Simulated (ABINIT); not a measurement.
Related calculations, starting from MgO (P6_3mc).

```xyz
4
Lattice="3.3078 0.0000 0.0000 -1.6539 2.8646 0.0000 0.0000 0.0000 4.9829" Properties=species:S:1:pos:R:3 pbc="T T T"
Mg    0.0000    1.9098    0.0108
Mg    1.6539    0.9549    2.5022
O     0.0000    1.9098    2.0053
O     1.6539    0.9549    4.4968
```

The cell and positions are those that the Materials Project relaxed with its own functionals (PBE, PBE+U or r2SCAN), kept fixed. This is not the form that MgO usually takes at ambient conditions.

G0W0 on PBEsol (3×3×4 mesh, Godby-Needs plasmon pole), bands and screening cutoff raised together. Program: ABINIT 10.8.3.

```
                             run  1000 / bands  G0W0 gap (eV)
873 bands, screening to 500.7 eV         1.145          5.602
414 bands, screening to 300.4 eV         2.415          5.528
274 bands, screening to 225.3 eV          3.65          5.460
186 bands, screening to 170.3 eV         5.376          5.385
123 bands, screening to 125.2 eV          8.13          5.259
```

Question: Fit the values against 1000 / bands by a straight line and predict the withheld run, 606 bands, screening to 390.5 eV (1000 / bands = 1.65). How good is the prediction?

Least squares: the means are x = 4.143 and y = 5.447 eV; Σ(x − x̄)(y − ȳ) = -1.437 and Σ(x − x̄)² = 29.63, so the slope is -0.0485.

G0W0: 5.648 −0.0485 x eV, with an r.m.s. residual of 0.007 eV. It predicts 5.568 eV; the run gave 5.569 eV, a miss of +0.001 eV, 0 % of the range of the series. The prediction is good.

The intercept estimates the gap at the basis limit on this mesh.

Limits: not at the basis limit; coarse k mesh.

Wall times in the study that this comes from, which may hold more runs than are used here (ABINIT, PBEsol, MgO, 4 atoms, cutoff 38 Ha), all on 4 MPI ranks of Arm Neoverse V2, shared host:

| run | k-mesh | bands | screening cutoff | frequencies | wall time |
| --- | --- | --- | --- | --- | --- |
| SCF | 6×6×4 | – | – | – | 16 s |
| states at fixed density | 3×3×4 | 881 | – | – | 1.8 min |
| screening | 3×3×4 | 123 | 4.6 Ha | plasmon pole | 27 s |
| G0W0 self-energy | 3×3×4 | 123 | 4.6 Ha | plasmon pole | 5 s |
| screening | 3×3×4 | 186 | 6.3 Ha | plasmon pole | 54 s |
| G0W0 self-energy | 3×3×4 | 186 | 6.3 Ha | plasmon pole | 14 s |
| screening | 3×3×4 | 274 | 8.3 Ha | plasmon pole | 1.8 min |
| G0W0 self-energy | 3×3×4 | 274 | 8.3 Ha | plasmon pole | 38 s |
| screening | 3×3×4 | 414 | 11 Ha | plasmon pole | 5.6 min |
| G0W0 self-energy | 3×3×4 | 414 | 11 Ha | plasmon pole | 2.3 min |
| screening | 3×3×4 | 606 | 14.3 Ha | plasmon pole | 13 min |
| G0W0 self-energy | 3×3×4 | 606 | 14.3 Ha | plasmon pole | 6.9 min |
| screening | 3×3×4 | 873 | 18.4 Ha | plasmon pole | 30 min |
| G0W0 self-energy | 3×3×4 | 873 | 18.4 Ha | plasmon pole | 18 min |

Each time is that of one step. Some steps read the files of earlier runs, which need not all be listed here.

[Paths, hosts, dates, memory and timing lines, banners, echoed tables and standing remarks are left out of the program output.]

[Logs are printed without paths, hosts, clocks, repeated set-up lines and the standing remarks that a program may print on its own settings, such as how far it seeks lower states.]

[Runs of the session that timed out or met a known fault of the program may be left out.]

[Hosts, paths, dates, database ids (printed as entryN), source tags and the programs' standing remarks are cut or masked in the printed files.]

[G0W0 gaps are taken among the corrected bands and points alone; a level outside them can change the order at an edge.]

[Where the unnamed code stands beside ABINIT at settings called matched, ABINIT's density can come from a denser mesh and the files from another edition; pairs whose starting gaps differed by over 0.03 eV were left out, so agreement reads better than it is.]
